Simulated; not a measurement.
# Charge state −1 of Zr_Be in BeH2 (Ibam), part 2 of 2

One charge state (−1) of a substitutional impurity in BeH2 (Ibam), run in a cell of 72 host atoms with 1 Be taken out and 1 Zr put in.

Plane-wave PAW DFT, PBEsol; relaxation and single points of a defect supercell at fixed charge in a uniform background.

So far: The starting structure; Geometry, PBEsol.

### Step 3. Single point

Level of this step: plane-wave PAW DFT, PBEsol; single point of a charged defect supercell on the structure relaxed with PBEsol.

This run also reports how far each state near the gap is spread, and the spin density at the nuclei.

qm1_M1.point/input.yaml reads:

```yaml
crystal:
  checkpoint: "../qm1_M1.relax.run"
  host: checkpoint
total_charge: -1
basis:
  ecutwfc: 420
  xc_grid: 2
hamiltonian:
  xc: pbesol
kpoints:
  mp_grid: { grid: [1, 1, 1] }
magnetization:
  spin_polarized: true
  initial_magnetization: 1
  spin_locking: { lock_magnetization: hard }
scf:
  occupations: { method: fixed }
  max_iter: 80
output:
  forces: true
  eigenvalues: true
  charged_corrections:
    epsilon: [3.63, 3.74, 3.59]
    static_epsilon: [4.37, 5.16, 5.26]
    defect_position: [0.125, 0.625, 0.875]
  eigenstates: { localisation: true }
  populations: true
  efg: {}
checkpoint:
  read: "../qm1_M1.relax.run"
  write: "../qm1_M1.point.run"
  compress: false
  write_wavefunctions: false
  write_every: 100000
```

Started as:

```
$ dft run input.yaml --threads 2 --pin off --max-ram 3768MiB --backend cpu --events-out ev --progress --plain --runs-dir out
```

Numbers of over 12 decimals in the logs are rounded to 6 here.

Output:

```text
[...]
crystal.checkpoint: the structure is that of <dir>, a `relax` run, at its step 7: its result, under pbesol at a charge of -1 e; 72 atoms read, 0 with a starting moment; crystal.structure_sha256 for this input is
Zr: output.efg is read without spin–orbit coupling, which moves field gradients at and beside such atoms by some per cent and up to a factor of two; PAW files take it under magnetization.noncollinear and magnetization.spin_orbit
[...]
Crystal: 72 atoms, lattice volume = 527.207 Å³
Basis set: ecut = 420 eV, 10305 PW (Γ), exchange–correlation on 160×120×144 points (8 copies of the dense FFT grid, shifted against one another)
Bands: 126, of which v1, the nominal top of the filled ones, is band 54 counted from 1 (53 counted from 0)
Symmetry: 1 space group operations
[...]
k-points: 1
[...]
Starting moments: Σ|m| = 1 μB on 72 of 72 sites; this step starts from the density that it was given
[...]
SCF iter   1: F=—  HF=-6954.243197 eV  |F-HF|=—  |Δ(HF+E_count)|=         —  Δρ=2.87e-7 (↑2.87e-7 ↓2.78e-7)  dr2=1.81e-9  dr2_m=1.46e-10  M=1.000 μB ∫|m|=1.141 μB  β_m=0.30  ethr=5.40e-12  ⟨swp⟩=3.0  Hψ=527  notcnv=0
[...]
SCF iter   2: F=-6954.243197 eV  HF=-6954.243197 eV  |F-HF|=6.31e-10  |Δ(HF+E_count)|=  4.23e-10  Δρ=2.15e-7 (↑2.15e-7 ↓2.10e-7)  dr2=8.29e-10  dr2_m=8.97e-11  M=1.000 μB ∫|m|=1.141 μB  ethr=1.70e-12  ⟨swp⟩=2.0  Hψ=314  notcnv=0
SCF 1 converged in 2 iterations: F = -6954.243197 eV  dr2 = 8.29e-10
[...]
SCF converged after 2 iterations
Magnetization: 1.0000 μB (54.0000 up, 53.0000 down)
Absolute magnetization: 1.1435 μB (∫|ρ↑−ρ↓|, with the PAW one-centre terms)
[...]
Per-site moments (μB) at R_I (Å): [(0.000632993, 0.588857), (0.00124786, 0.592187), (0.000636244, 0.588958), [... 69 left out ...]
Free energy (F): -6954.243197 eV
[...]
Internal energy: -6954.243197 eV  (E = F + TS)
E sigma→0 (E₀):  -6954.243197 eV
Fermi energy:    3.529360 (↑ 3.529360, ↓ 3.186289) eV
[...]
--- Forces (eV/Å), atoms counted from 1 ---
  atom   1  Be     0.00397674     0.00242452    -0.00776937
  atom   2  Be     0.00468207     0.00219262    -0.00752110
  [... 2 atoms left out ...]
  atom   5  Zr     0.00801768    -0.00681876    -0.00513368
  [... 7 atoms left out ...]
  atom  13  Be     0.00206923    -0.00220173     0.00174426
  [... 14 atoms left out ...]
  atom  28  H      0.00398908    -0.00279780    -0.00429661
  [... 4 atoms left out ...]
  atom  33  H     -0.00710696    -0.00571975     0.00232132
  [... 3 atoms left out ...]
  atom  37  H      0.00656172     0.00419245     0.00582872
  [... 6 atoms left out ...]
  atom  44  H     -0.00325594     0.00583732     0.00264645
  [... 1 atom left out ...]
  atom  46  H     -0.00074072     0.00591589    -0.00317997
  [... 2 atoms left out ...]
  atom  49  H     -0.01394126    -0.00600659     0.00611595
  [... 3 atoms left out ...]
  atom  53  H     -0.00284160    -0.00348317    -0.00425627
  [... 11 atoms left out ...]
  atom  65  H     -0.01281925     0.00850800     0.00036531
  [... 7 atoms left out ...]
  max |Σ_I F_I| component: 2.58e-5 eV/Å
--- PAW observables at the nuclei: V_zz in 10²¹ V/m², potentials from the cell's mean, atoms counted from 1 ---
  [... 8 lines on atoms farther from the defect left out ...]
  atom   5  Zr V_zz =    +4.536439   η = 0.9228   by run symmetry: allowed
            electrostatic potential = -5916.462518 V   contact ρ = 489706.403063 e/Å³   contact ρ_s (e/Å³): all electrons -0.261183, valence +0.157002
  [... 14 lines on atoms farther from the defect left out ...]
  atom  13  Be V_zz =    -0.386313   η = 0.6408   by run symmetry: allowed
[...]
atom  28  H  V_zz =    +0.768277   η = 0.9815   by run symmetry: allowed
[...]
atom  33  H  V_zz =    +0.767264   η = 0.9784   by run symmetry: allowed
[...]
atom  37  H  V_zz =    +0.782225   η = 0.9538   by run symmetry: allowed
[...]
atom  44  H  V_zz =    +0.868441   η = 0.7548   by run symmetry: allowed
[...]
atom  46  H  V_zz =    +0.874635   η = 0.7421   by run symmetry: allowed
[...]
atom  49  H  V_zz =    +0.857413   η = 0.7671   by run symmetry: allowed
[...]
atom  53  H  V_zz =    +0.858936   η = 0.7685   by run symmetry: allowed
[...]
atom  65  H  V_zz =    +0.779741   η = 0.9595   by run symmetry: allowed
[...]
F Makov-Payne    = n/a  (the rows are of the electrons' constant alone; dft place-levels tells what screens the charge)
[...]
--- Band table (eV) ---
[...]
--- Löwdin populations: 72 sites ---
  site symbol       q [e]    m [muB]
     0     Be      0.5847     0.0002
     1     Be      0.5923     0.0015
  [... 2 atoms left out ...]
     4     Zr     12.1767     0.8784
  [... 7 atoms left out ...]
    12     Be      0.5708     0.0001
  [... 14 atoms left out ...]
    27      H      1.3936    -0.0088
  [... 4 atoms left out ...]
    32      H      1.3935    -0.0089
  [... 3 atoms left out ...]
    36      H      1.3956    -0.0088
  [... 6 atoms left out ...]
    43      H      1.5212     0.0017
  [... 1 atom left out ...]
    45      H      1.5223     0.0015
  [... 2 atoms left out ...]
    48      H      1.5199     0.0014
  [... 3 atoms left out ...]
    52      H      1.5201     0.0018
  [... 11 atoms left out ...]
    64      H      1.3940    -0.0089
  [... 7 atoms left out ...]
  spilling = 0.059451 (of n_electrons = 107.000000)
```

Wall time 15 s (2 threads of Arm Neoverse V2, shared host); peak memory 0.86 GiB.

From eigenstates.tsv, first k-point; energies on the run's zero. The participation number counts the atoms that a state is spread over, of 72; bands count from 0.

```csv
spin,band,energy (eV),occupation,participation,largest share on,share
down,47,-0.792,1.00,37.7,H60,0.05
down,48,-0.725,1.00,25.2,H65,0.08
down,49,-0.428,1.00,28.3,H65,0.08
down,50,-0.306,1.00,21.2,H28,0.10
down,51,-0.208,1.00,36.8,H28,0.05
down,52,3.186,1.00,11.5,Zr5,0.26
down,53,4.307,0.00,9.8,Zr5,0.29
down,54,4.561,0.00,21.3,Zr5,0.18
down,55,4.766,0.00,38.0,Zr5,0.11
down,56,4.890,0.00,63.8,Zr5,0.04
down,57,4.921,0.00,23.7,Zr5,0.17
up,48,-0.764,1.00,26.8,H65,0.08
up,49,-0.461,1.00,29.7,H65,0.07
up,50,-0.348,1.00,22.2,H28,0.10
up,51,-0.235,1.00,38.1,H38,0.05
up,52,3.028,1.00,9.7,Zr5,0.29
up,53,3.529,1.00,6.0,Zr5,0.38
up,54,4.465,0.00,19.5,Zr5,0.19
up,55,4.680,0.00,32.7,Zr5,0.13
up,56,4.795,0.00,19.6,Zr5,0.19
up,57,4.845,0.00,65.3,Zr5,0.02
up,58,5.141,0.00,60.4,Be7,0.03
```

Under PBEsol at the zone centre alone, the highest filled state is spin up, spread over 6 of 72 atoms, and the lowest empty one, 0.78 eV above it, is spin down, spread over 10 of 72 atoms.

Löwdin populations of the atoms near the centre, and their excess over far atoms of the same element, which can also hold differences between inequivalent host sites (the log counts sites from 0):

```
atom  distance from the centre (Å)  electrons  excess
 Zr5                          0.01     12.177       -
 H65                          1.92      1.394  -0.200
 H37                          1.93      1.396  -0.198
 H33                          1.93      1.393  -0.201
 H28                          1.93      1.394  -0.200
 H49                          2.38      1.520  -0.074
 H53                          2.39      1.520  -0.074
 H44                          2.39      1.521  -0.073
```

The largest moments in the atoms' spheres: Zr5 0.20, H69 0.00, H62 0.00, H32 0.00, H58 0.00, H65 0.00 μB.

Isotropic hyperfine couplings from the contact spin densities (Fermi contact term with core polarisation, no dipolar part), the largest:

```csv
atom,isotope,distance from the centre (Å),contact spin density (e/Å³),A (MHz)
H65,1H,1.92,-0.0284,-18.8
H37,1H,1.93,-0.0280,-18.5
H33,1H,1.93,-0.0278,-18.4
H28,1H,1.93,-0.0277,-18.4
Zr5,91Zr,0.01,-0.261,16.1
H69,1H,3.59,0.0135,8.9
H62,1H,3.59,0.0134,8.9
H32,1H,3.58,0.0134,8.9
H58,1H,3.58,0.0132,8.8
Be2,9Be,3.86,0.0751,-7.0
```

From the caveats of place-levels on the PBEsol run of this state at the zone centre alone, each cut to its opening words:

- charge −1 (1 μB): how wide its charge is, is not read beside other atoms or cores, and a band state would take no correction
- charge −1 (1 μB): its only k-point is the zone centre, where a defect's energies can be off by tenths of an eV or more
- charge −1 (1 μB): its alignment with the host at atomic sites is doubtful: the mean over the far sites moves by +0.0969 eV from their farther parts to their nearer, more than [...]
- charge −1 (1 μB): its displacements don't fall off away from the defect: farther atoms stand 0.049 Å off the host's places
- charge −1 (1 μB): flagged: stability check not made

### Step 4. Summary of results

| Item | Value |
| --- | --- |
| charge | −1 |
| total moment | 1.00 μB, locked in the input |
| energy gained in the first finished relaxation of this state as set up | 8.63 eV, from the randomly displaced start |
| largest displacement from the ideal sites | 0.51 Å |
| neighbours of Zr5 | H 1.93, H 1.93, H 1.93, H 1.93, H 2.38, H 2.38, H 2.39, H 2.41 Å |
| correction by place-levels, image charge and alignment (PBEsol) | -0.20 eV |
| move of Zr5 off its site | 0.01 Å |
| highest filled state at the first k-point | spin up, spread over 6 of 72 atoms |
| lowest empty state at the first k-point | 0.78 eV above it, spin down, spread over 10 of 72 atoms |
| largest contact hyperfine coupling | -18.8 MHz (1H, H65) |

In words: At charge −1 the cell relaxes by 8.63 eV from its start (a figure that depends in part on that start) in its first finished relaxation; after the last one (PBEsol) atoms stand up to 0.51 Å from the ideal sites; at the first k-point the highest filled state is spread over 6 of 72 atoms and the lowest empty one lies 0.78 eV above it. place-levels (PBEsol) holds charge −1 at 1 μB, and puts (0/−1) at 4.39 eV above the valence top, with a gap of 5.00 eV. The energy fell by 8.627 eV from the randomly displaced start; against the sites as typed, H28 ends farthest off, by 0.51 Å, once the mean shift is taken out. Keep in mind: sampling at the zone centre alone can move energies of charged and open-shell states by tenths of an eV or more in cells of this size; the images are only 8.0 Å apart; PBEsol makes the gap too small and tends to spread out bound carriers.

[Logs are printed without paths, hosts, clocks, repeated set-up lines and the standing remarks that a program may print on its own settings, such as how far it seeks lower states.]

[Hosts, paths, dates, database ids (printed as entryN), source tags and the programs' standing remarks are cut or masked in the printed files.]

[A defect's name tells the site on which it was built; relaxed atoms can leave that site.]

[For some hosts the program warned that the k-mesh of the response run may be too coarse for force constants and the static dielectric constant; such warnings are not shown here.]
